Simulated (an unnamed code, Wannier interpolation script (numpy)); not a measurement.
## HRh: Hall response at cheaper and tighter settings

Aim: repeat the whole chain for HRh with tighter settings, and see what each step buys.

Program: the unnamed code. Level of theory: PBE, plane waves, spinors with spin–orbit coupling; Wannier interpolation. Results are calculated unless marked as measured.

### 1. Starting point

Symmetry: Fm-3m, No. 225, cubic system. The conventional cell has a = 4.025 Å, b = 4.025 Å, c = 4.025 Å, α = 90.00°, β = 90.00°, γ = 90.00°. H has 6 Rh at 2.01 Å nearest. Nearest to Rh lie 6 H at 2.01 Å. Farther neighbours are not listed.

The cell is taken from the Materials Project. The cell comes from a database of computed structures and need not be a phase that has been made.

### 2. Self-consistent run, the unnamed code

Without spin–orbit coupling the anomalous Hall conductivity of a collinear magnet vanishes, so the run uses two-component states. It also sets the energy scale for the windows of the Wannier step. With the coupling on, the direction of the moments lowers the symmetry and decides which components may be finite. A path through the zone is solved too, as a test for the model.

Starting order: parallel moments, majority spin along (0.00, 0.00, 1.00).

The input, input.yaml:

```yaml
crystal:
  lattice:
    - [0.0, 2.0124788818, 2.0124788818]
    - [2.0124788818, 0.0, 2.0124788818]
    - [2.0124788818, 2.0124788818, 0.0]
  atoms:
    - { symbol: H, position: [0.5, 0.5, 0.5] }
    - { symbol: Rh, position: [0.0, 0.0, 0.0], spin: 1.0, spin_axis: [0.0, 0.0, 1.0] }
kpoints:
  mp_grid: { grid: [7, 7, 7] }
  band_path:
    path:
      - [0.0, 0.0, 0.0]
      - [0.5, 0.0, 0.5]
      - [0.625, 0.25, 0.625]
      - [0.375, 0.375, 0.75]
      - [0.0, 0.0, 0.0]
      - [0.5, 0.5, 0.5]
    npoints: 15
scf:
  occupations: { method: fermi_dirac, width: 0.05 }
  n_extra_bands: 12
  max_iter: 120
hamiltonian:
  xc: pbe
  pseudopotentials: { kind: nc_fr }
magnetization:
  noncollinear: true
  spin_orbit: true
basis:
  ecutwfc: 840.0
output:
  write_bands: true
  eigenvalues: true
checkpoint:
  write: ck
```

Launch:

```
$ dft run input.yaml --threads 2 --pin off --max-ram 5120MiB --backend cpu --events-out ev --progress --plain --runs-dir out
```

Numbers of over 12 decimals in the logs are rounded to 6 here.

The log of the run:

```text
Warning: basis.ecutwfc = 840 eV is below the records' recommended 1197.300995 eV, and the density's cutoff is lower with it unless basis.ecutrho_ratio is high enough to keep the records' density cutoff: compare with a run at a higher cutoff
scf.n_extra_bands = 12 over 18 filled bands (N_el = 18.0): the run solves 30 bands
Engine: dft, aarch64-unknown-linux-gnu
Pseudopotentials: kind: nc_fr
[...]
k-point 0: bands = [... 14 lower, 17.3886, 17.4593, 18.5312, 18.5356, 18.8692, 18.8732, 31.3751, 31.3830, ... 8 higher]
  k-point 1: bands = [... 14 lower, 17.5094, 17.6470, 18.3811, 18.4369, 18.7283, 18.7866, 29.2261, 29.2477, ... 8 higher]
  k-point 2: bands = [... 14 lower, 17.3730, 17.5125, 18.7879, 18.8831, 19.2250, 19.3153, 26.7732, 26.8682, ... 8 higher]
  k-point 39: bands = [... 14 lower, 19.2848, 19.5956, 20.0452, 20.5532, 23.3885, 23.5964, 25.0701, 25.2805, ... 8 higher]
[key lines of the parts left out:]
SCF converged after 16 iterations
Magnetization: |M| = 0.5454 μB,  M = (+0.0000, +0.0000, +0.5454) μB
Free energy (F): -3206.843841 eV
Fermi energy:    20.063757 eV
```

It took 16 s on 2 threads of Arm Neoverse V2, shared host; peak memory 0.34 GiB; 32 s of CPU time.

Numbers from this step:

| Quantity | Value |
| --- | --- |
| Fermi energy | 20.06 eV |
| magnetization | 0.5454 μB |

The run ends ferromagnetic, in the typed pattern.

The cutoff lies under the one recommended for these potentials, to save time; total energies need not be converged at it.

### 3. Overlaps and projections

Hall sums need up to millions of k-points, far too many to solve directly. Wannier functions carry the Hamiltonian from a coarse mesh to any point. States in the frozen window are kept exactly on the mesh, and the wide outer window gives the s and p orbitals states to project on.

Trial orbitals: H 1s, Rh 5s, Rh 5p and Rh 4d (20 spinor functions). The windows are counted from the Fermi energy of the run before: outer to 48.0 eV above it, frozen to 2.0 eV.

input.yaml, the sections that differ from step 2:

```yaml
kpoints:
  mp_grid: { grid: [7, 7, 7] }
checkpoint:
  read: ck
  post_process_only: true
output:
  wannier:
    kmesh: [5, 5, 5]
    projections:
      - { species: H, l: s, shell: 1 }
      - { species: Rh, l: s, shell: 5 }
      - { species: Rh, l: p, shell: 5 }
      - { species: Rh, l: d, shell: 4 }
    seedname: w
    disentanglement:
      window: [9.0, 68.06]
      frozen_window: [9.0, 22.06]
      conv_tol: 1.0e-07
      mix: 1.0
    minimise: true
    conv_tol: 1.0e-05
    max_iter: 1500
    write_tb: true
    ahc: { kmesh: [20, 20, 20], sigma_tolerance_s_per_cm: 10.0 }
# crystal, scf, hamiltonian, magnetization, basis: as in step 2
```

The log of the run:

```text
[...]
Rh: the file doesn't list 5p, so it is added from the neutral free atom
[...]
Crystal: 2 atoms, lattice volume = 16.301 Å³
Basis set: ecut = 840 eV, 893 PW (Γ)
Bands: 30, of which v1, the nominal top of the filled ones, is band 18 counted from 1 (17 counted from 0)
Symmetry: 8 space group operations + 8 with time reversal
[...]
k-points: 40 of 343 (time reversal used)
[...]
WARN: <dir> 258 periodic images of 242 elements of H(R) lie 4.88e-4 to 1.95e-3 Å beyond their element's nearest image, near the 9.77e-4 Å window within which an element is shared among its images; whether they share it moves the interpolated H(k) by 4.4e-3 eV (Frobenius norm, root mean square over the Brillouin zone); at the model's own mesh points H(k) does not change
[key lines of the parts left out:]
Magnetization: |M| = 0.5454 μB,  M = (-0.0000, +0.0000, +0.5454) μB
Free energy (F): -3206.843841 eV
Fermi energy:    20.063757 eV
```

It took 60 s on 2 threads; peak memory 0.55 GiB.

Numbers from this step:

| Item | Value |
| --- | --- |
| gauge-invariant spread | 12.96 Å² |
| total spread | 16.30 Å² |
| line searches of the spread | 47 |
| subspace iterations | 40 |
| mean miss of frozen states between mesh points | 0.01023 eV |

The run warns that some states missed the solver's threshold; the test on the path below shows whether that reached the model.

### 4. Berry-phase sums

The Berry curvature peaks sharply where spin–orbit coupling splits states near the Fermi energy, so the sum is repeated on finer meshes, and a temperature smooths the occupation step.

A script picks the subspace from the projections, lowers the spread by a short descent, and takes spin and orbital operators from the orthonormalised projections. Pairs of states closer than 0.02 eV are damped in the spin and orbital sums (the key broadening serves the optics alone). Meshes are rounded to multiples of the Wannier mesh, and the results are averaged over the point group, which imposes its zeros and equalities. The tops of the windows are set anew from the energies on the Wannier mesh. Vectors are given as (σ_yz, σ_zx, σ_xy). The axis is that of the majority spin, which the programs print as a positive magnetization (up less down electrons); the magnetic moment of electrons points against their spin, so papers that count along it give the other sign.

The input, berry.in:

```
seed = w
model = projections
fermi_energy = 20.06376
temperature = 300
threads = 2
electrons = 10
moments = -0.000 0.000 0.136  0.000 0.000 0.497
meshes = 30 30 30  60 60 60  90 90 90
reduce_mesh = true
outer_window = 9.0 66.99
frozen_window = 9.0 22.06
subspace_iterations = 15
spread_steps = 150
start = atomic
broadening = 0.1
plane = -0.5 -0.0 -0.5  1 0 0  0 0 1
plane_points = 61
node_window = 0.2
node_mesh = 14
tight_binding_limit = true
bands_file = bands.tsv
path = 0 0 0  0.5 0 0.5  0.625 0.25 0.625  0.375 0.375 0.75  0 0 0  0.5 0.5 0.5
check_window = 1.5
```

Launch:

```
$ python berry.py berry.in
```

The log of the run:

```text
Wannier interpolation of Berry-phase quantities

 bands 54, functions 20, k-points 125 (5 5 5), neighbours 8
 states in the outer window: 38 to 45; frozen: 10 to 12
 subspace: Omega_I = 13.0924 A^2 after 15 iterations; least singular value of the projections 5.64e-02; spread descent 15 steps; share on the trial orbitals 0.9862
 total spread 20.9918 A^2
   n      centre (A)                     spread (A^2)
   1    2.0125    2.0125    2.0125     0.4204
   2    2.0125    2.0125    2.0125     0.4234
   3    0.0000    0.0000    0.0000     1.4475
   4    0.0000    0.0000    0.0000     1.4646
   5    0.0000    0.0000    0.0000     1.6217
   6    0.0000    0.0000    0.0000     1.6444
[...]
sums are averaged over 16 operations of the point group (8 with time reversal)
 Fermi level of the model for 10 electrons at 300 K: 20.0115 eV (-52 meV from the typed one)

 bands on the path within 1.5 eV of the Fermi level: miss against the run's own, r.m.s. 29.1 meV, largest 296 meV (580 levels)
 model ready after 7 s

 anomalous Hall conductivity at the Fermi level (S/cm)
   mesh            T = 0: yz          zx          xy    |  T: yz          zx          xy       seconds   points summed
   30   30   30          0.0         0.0      -239.1  |         0.0         0.0      -284.2      10.3     27000
   60   60   60          0.0         0.0      -309.1  |         0.0         0.0      -254.3       7.9     20375
   90   90   90          0.0         0.0      -288.2  |         0.0         0.0      -280.0      22.3     60000
 mesh 30 30 30: spin Hall z:xy x:yz y:zx    1201.5    1749.2    1451.9; orbital    2182.2    2577.9    2555.0; Nernst   0.000   0.000  -3.321
 mesh 60 60 60: spin Hall z:xy x:yz y:zx    1200.9    1738.8    1436.5; orbital    2213.5    2578.5    2554.4; Nernst   0.000   0.000  -3.196
 mesh 90 90 90: spin Hall z:xy x:yz y:zx    1177.2    1727.1    1445.0; orbital    2207.0    2588.0    2567.5; Nernst   0.000   0.000  -3.521
 without the off-diagonal position elements, mesh 60 60 60, at T:         0.0         0.0      -244.6
 largest part removed by the averaging on the shifted mesh 30 30 30 (noise of model and mesh): ahc 51, shc 68, ohc 131

 at the Fermi level, T = 300 K: states below 10.000, density of states 1.640 /eV a cell
 anomalous Nernst conductivity yz zx xy (A/(m K)):     0.000     0.000    -3.521
 plasma energies xx yy zz (eV):    6.765    6.765    6.778
 spin moment of the model (muB):    0.000    0.000    0.505
 orbital moment about the atoms (muB):   0.0000   0.0000   0.0244
 spin Hall conductivity ((hbar/e) S/cm); rows current, columns field
   x         0.0        0.0        0.0
             0.0        0.0     1727.1
             0.0    -1445.0        0.0
   y         0.0        0.0    -1727.1
             0.0        0.0        0.0
          1445.0        0.0        0.0
   z         0.0     1177.2        0.0
         -1177.2        0.0        0.0
             0.0        0.0        0.0
 orbital (atom-centred) Hall conductivity ((hbar/e) S/cm); rows current, columns field
   x         0.0        0.0        0.0
             0.0        0.0     2588.0
             0.0    -2567.5        0.0
   y         0.0        0.0    -2588.0
             0.0        0.0        0.0
          2567.5        0.0        0.0
   z         0.0     2207.0        0.0
         -2207.0        0.0        0.0
             0.0        0.0        0.0
[...]
curvature map on 61 x 61 points: largest |Omega| x y z (A^2)      257.2      342.8      258.3

 touching points of neighbouring bands within 0.2 eV: 17 found (2 s; the search isn't exhaustive)
    k (fractional)              lower band  E-EF (eV)  Chern number
  -0.4896   0.0104   0.5000        7       0.170 line or unresolved
   0.0104  -0.4896   0.5000        7       0.170 line or unresolved
  -0.4606   0.4593  -0.0012        7      -0.125 line or unresolved
   0.4593  -0.4606  -0.0012        7      -0.125 line or unresolved
  -0.3497  -0.3497   0.0000       11      -0.167       -1
  -0.0504   0.4496  -0.5000        7      -0.061       -1
   0.4496  -0.0504  -0.5000        7      -0.061       -1
   0.0133   0.4358   0.4491        6      -0.126 line or unresolved
   0.4358   0.0133   0.4491        6      -0.126 line or unresolved
   0.4554  -0.4653  -0.0099        7      -0.124 line or unresolved
  -0.4653   0.4554  -0.0099        7      -0.124 line or unresolved
   0.4534   0.4534   0.0000        6      -0.048 line or unresolved
  -0.4534  -0.4534   0.0000        6      -0.048 line or unresolved
  -0.4540  -0.4675   0.0785        7      -0.122 line or unresolved
   0.4567   0.4636  -0.0797        7      -0.124 line or unresolved
   0.3497   0.3497   0.0000       11      -0.167       +1
   0.3816   0.3816   0.0000       10      -0.050       -1

 done after 56 s
```

Wall time 57 s (2 threads); peak memory 0.27 GiB; 1.8 min of CPU time.

Counting electrons on the dense mesh moves the Fermi energy by -52 meV from the typed one; the mesh and smearing of the self-consistent run and the miss of the model all enter. All sums of the script use the moved value.

The model follows the run's bands within 1.5 eV of the Fermi energy to 29 meV r.m.s. and 296 meV at worst, inside the 50 and 400 meV that were set as limits.

On the meshes from coarse to fine the Hall conductivity along the spin axis at 300 K reads -284, -254 and -280 S/cm. The last step changes it by about 9 %.

On the meshes from coarse to fine the spin Hall component z:xy at 300 K reads 1202, 1201 and 1177 (hbar/e) S/cm. The last step changes it by about 2 %, so at the Fermi energy the sum has settled for this model.

T = 300 K, mesh [90, 90, 90]. Table of anomalous Hall conductivity, xy by shift of the Fermi energy, zero at the neutral filling:

| shift of the Fermi energy (eV) | anomalous Hall conductivity, xy (S/cm) |
| --- | --- |
| -1.50 | 18.4 |
| -1.40 | -153 |
| -1.30 | -246 |
| -1.20 | -422 |
| -1.10 | -302 |
| -1.00 | -290 |
| -0.90 | -324 |
| -0.80 | -408 |
| -0.65 | -642 |
| -0.55 | -979 |
| -0.45 | -1403 |
| -0.35 | -1666 |
| -0.25 | -1750 |
| -0.15 | -1257 |
| -0.05 | -541 |
| 0.00 | -280 |
| 0.05 | -45.7 |
| 0.15 | 600 |
| 0.25 | 1300 |
| 0.35 | 1282 |
| 0.45 | 944 |
| 0.55 | 678 |
| 0.65 | 455 |
| 0.80 | 240 |
| 0.90 | 178 |
| 1.00 | 142 |
| 1.10 | 113 |
| 1.20 | 94.4 |
| 1.30 | 80.5 |
| 1.40 | 66.5 |
| 1.50 | 59.8 |

T = 300 K, mesh [90, 90, 90]. Spin Hall conductivity, z:xy against shift of the Fermi energy, zero at the neutral filling:

shift of the Fermi energy (eV), spin Hall conductivity, z:xy ((hbar/e) S/cm) and a bar from the least value:
```
    -1.50       -428 
    -1.40       -364 #
    -1.30       -341 #
    -1.20       -352 #
    -1.10       -232 ###
    -1.00       -157 ####
    -0.90        -92 #####
    -0.80         -7 #######
    -0.65        194 ##########
    -0.55        470 ##############
    -0.45        867 ####################
    -0.35       1164 #########################
    -0.25       1397 #############################
    -0.15       1374 ############################
    -0.05       1190 ##########################
     0.00       1177 #########################
     0.05       1203 ##########################
     0.15       1319 ############################
     0.25       1474 ##############################
     0.35       1223 ##########################
     0.45        897 #####################
     0.55        683 ##################
     0.65        525 ###############
     0.80        360 ############
     0.90        304 ############
     1.00        264 ###########
     1.10        232 ##########
     1.20        206 ##########
     1.30        186 ##########
     1.40        166 #########
     1.50        154 #########
```

### 5. SCF on spinors, the unnamed code

The chain is run anew with the cutoff, the self-consistent mesh, the Wannier mesh and the top of the frozen window raised together, so their effects aren't told apart.

Starting order: parallel moments, majority spin along (0.00, 0.00, 1.00).

input.yaml, the sections that differ from step 3:

```yaml
kpoints:
  mp_grid: { grid: [11, 11, 11] }
  band_path:
    path:
      - [0.0, 0.0, 0.0]
      - [0.5, 0.0, 0.5]
      - [0.625, 0.25, 0.625]
      - [0.375, 0.375, 0.75]
      - [0.0, 0.0, 0.0]
      - [0.5, 0.5, 0.5]
    npoints: 15
basis:
  ecutwfc: 1200.0
output:
  write_bands: true
  eigenvalues: true
checkpoint:
  write: ck
# crystal, scf, hamiltonian, magnetization: as in step 3
```

Launch:

```
$ dft run input.yaml --threads 2 --pin off --max-ram 5120MiB --backend cpu --events-out ev --progress --plain --runs-dir out
```

The log of the run:

```text
[...]
Crystal: 2 atoms, lattice volume = 16.301 Å³
Basis set: ecut = 1200 eV, 1471 PW (Γ)
Bands: 30, of which v1, the nominal top of the filled ones, is band 18 counted from 1 (17 counted from 0)
Symmetry: 8 space group operations + 8 with time reversal
[...]
k-points: 126 of 1331 (time reversal used)
Projection manifold: j_resolved (fully-relativistic pseudo-atomic orbitals)
[...]
k-point 0: bands = [... 14 lower, 17.2686, 17.3131, 18.6080, 18.6092, 18.7293, 18.7305, 31.3708, 31.3721, ... 8 higher]
  k-point 1: bands = [... 14 lower, 17.3180, 17.3855, 18.5282, 18.5506, 18.6529, 18.6757, 30.2815, 30.2821, ... 8 higher]
  k-point 2: bands = [... 14 lower, 17.4720, 17.5537, 18.4531, 18.5102, 18.6392, 18.6973, 28.4548, 28.4635, ... 8 higher]
  k-point 125: bands = [... 14 lower, 19.6490, 19.7301, 20.2676, 20.4500, 22.5199, 22.5860, 25.4726, 25.5504, ... 8 higher]
[key lines of the parts left out:]
SCF converged after 20 iterations
Magnetization: |M| = 0.1955 μB,  M = (-0.0000, -0.0000, +0.1955) μB
Free energy (F): -3207.187809 eV
Fermi energy:    19.949152 eV
```

The job ended after 79 s (2 threads; peak memory 0.6 GiB).

Read from the output:

- Fermi energy: 19.95 eV
- magnetization: 0.1955 μB

The largest moment ends at 0.18 μB, far under the largest typed one.

Against the run before, the free energy moves by -172 meV an atom.

### 6. Wannier functions

The Wannier step is made anew for this run.

Trial orbitals: H 1s, Rh 5s, Rh 5p and Rh 4d (20 spinor functions). The windows are counted from the Fermi energy of the run before: outer to 48.0 eV above it, frozen to 4.0 eV.

input.yaml, the sections that differ from step 5:

```yaml
kpoints:
  mp_grid: { grid: [11, 11, 11] }
checkpoint:
  read: ck
  post_process_only: true
output:
  wannier:
    kmesh: [7, 7, 7]
    projections:
      - { species: H, l: s, shell: 1 }
      - { species: Rh, l: s, shell: 5 }
      - { species: Rh, l: p, shell: 5 }
      - { species: Rh, l: d, shell: 4 }
    seedname: w
    disentanglement:
      window: [9.0, 67.95]
      frozen_window: [9.0, 23.95]
      conv_tol: 1.0e-07
      mix: 1.0
    minimise: true
    conv_tol: 1.0e-05
    max_iter: 1500
    write_tb: true
    ahc: { kmesh: [21, 21, 21], sigma_tolerance_s_per_cm: 25.0 }
# crystal, scf, hamiltonian, magnetization, basis: as in step 5
```

The log of the run:

```text
Rh: the file doesn't list 5p, so it is added from the neutral free atom
[...]
Crystal: 2 atoms, lattice volume = 16.301 Å³
Basis set: ecut = 1200 eV, 1471 PW (Γ)
Bands: 30, of which v1, the nominal top of the filled ones, is band 18 counted from 1 (17 counted from 0)
Symmetry: 8 space group operations + 8 with time reversal
[...]
k-points: 126 of 1331 (time reversal used)
[...]
k-point 0: bands = [... 14 lower, 17.2686, 17.3131, 18.6080, 18.6092, 18.7293, 18.7305, 31.3708, 31.3721, ... 8 higher]
  k-point 1: bands = [... 14 lower, 17.3180, 17.3855, 18.5282, 18.5506, 18.6529, 18.6757, 30.2815, 30.2821, ... 8 higher]
  k-point 2: bands = [... 14 lower, 17.4720, 17.5537, 18.4531, 18.5102, 18.6392, 18.6973, 28.4548, 28.4635, ... 8 higher]
  k-point 125: bands = [... 14 lower, 19.6490, 19.7301, 20.2676, 20.4500, 22.5199, 22.5860, 25.4726, 25.5504, ... 8 higher]
[...]
[key lines of the parts left out:]
Magnetization: |M| = 0.1955 μB,  M = (+0.0000, -0.0000, +0.1955) μB
Free energy (F): -3207.187809 eV
Fermi energy:    19.949152 eV
```

Run time: 2.2 min. Hardware: 2 threads; peak memory 1.7 GiB.

This step gave:

```yaml
gauge_invariant_spread: 13.61 Å²
total_spread: 17.14 Å²
line_searches_of_the_spread: 73
subspace_iterations: 69
mean_miss_of_frozen_states_between_mesh_points: 0.003156 eV
```

The run warns that some states missed the solver's threshold; the test on the path below shows whether that reached the model.

[end of part 1 of 2]

[Logs and program files are shortened in this print: banners, set-up blocks, solver, clock and traceback lines can be left out without a mark of their own.]

[Logs are printed without paths, hosts, clocks, repeated set-up lines and the standing remarks that a program may print on its own settings, such as how far it seeks lower states.]

[Hosts, paths, dates, database ids (printed as entryN), source tags and the programs' standing remarks are cut or masked in the printed files.]

[Where a cell is said to come from a database of computed structures, the database is the Materials Project.]

[Lattice constants of own cells that a recipe calls measured were typed without a cited source.]
